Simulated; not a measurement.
CdTe (F-43m), computed twice by G0W0.

The structure is cubic, space group F-43m (No. 216). The conventional cell has a = 6.480 Å, b = 6.480 Å, c = 6.480 Å, α = 90.00°, β = 90.00°, γ = 90.00°. Nearest to Cd lie 4 Te at 2.81 Å. Nearest to Te lie 4 Cd at 2.81 Å. Farther neighbours and most contacts between anions are not listed.

```
Cd Te
1.0
     0.00000    3.24000    3.24000
     3.24000    0.00000    3.24000
     3.24000    3.24000    0.00000
Cd Te
1 1
Direct
  0.00000 0.00000 0.00000
  0.25000 0.25000 0.25000
```

The cell and positions come from the Crystallography Open Database and are kept as given unless a step says otherwise. Spin-orbit coupling is left out unless a run names it. PAW set soft_2, made with PBE.

The first (start PBE, 4×4×4 mesh, 203 empty bands, screening to 120 eV; 1 × NVIDIA H100 80GB HBM3 (shared by 6 runs) with 3 threads of AMD EPYC 7R13 (Zen 3), shared host) gave, on its mesh: starting gap 0.76 eV, G0W0 gap 1.37 eV, RPA ε∞ (mean) 26.12, 8.3 s.

Q: The second changes frequency model from contour deformation to plasmon pole. What does it give?

It gave: starting gap 0.76 eV, G0W0 gap 1.46 eV, RPA ε∞ (mean) 26.12, 11 s. The G0W0 gap moves by +0.09 eV, +0.00 eV from the start and +0.09 eV from the correction. Σc changes by −0.03 eV at the valence top and +0.05 eV at the conduction bottom, and Σx − Vxc between them by +0.00 eV.

Limits: not at the basis limit; mesh may overstate the screening; no spin-orbit coupling; coarse k mesh.

[Paths, hosts, dates, memory and timing lines, banners, echoed tables and standing remarks are left out of the program output.]

[Logs are printed without paths, hosts, clocks, repeated set-up lines and the standing remarks that a program may print on its own settings, such as how far it seeks lower states.]

[Runs of the session that timed out or met a known fault of the program may be left out.]

[Cells called generated may have been cut or substituted from an entry of the Crystallography Open Database or the Materials Project.]

[Hosts, paths, dates, database ids (printed as entryN), source tags and the programs' standing remarks are cut or masked in the printed files.]
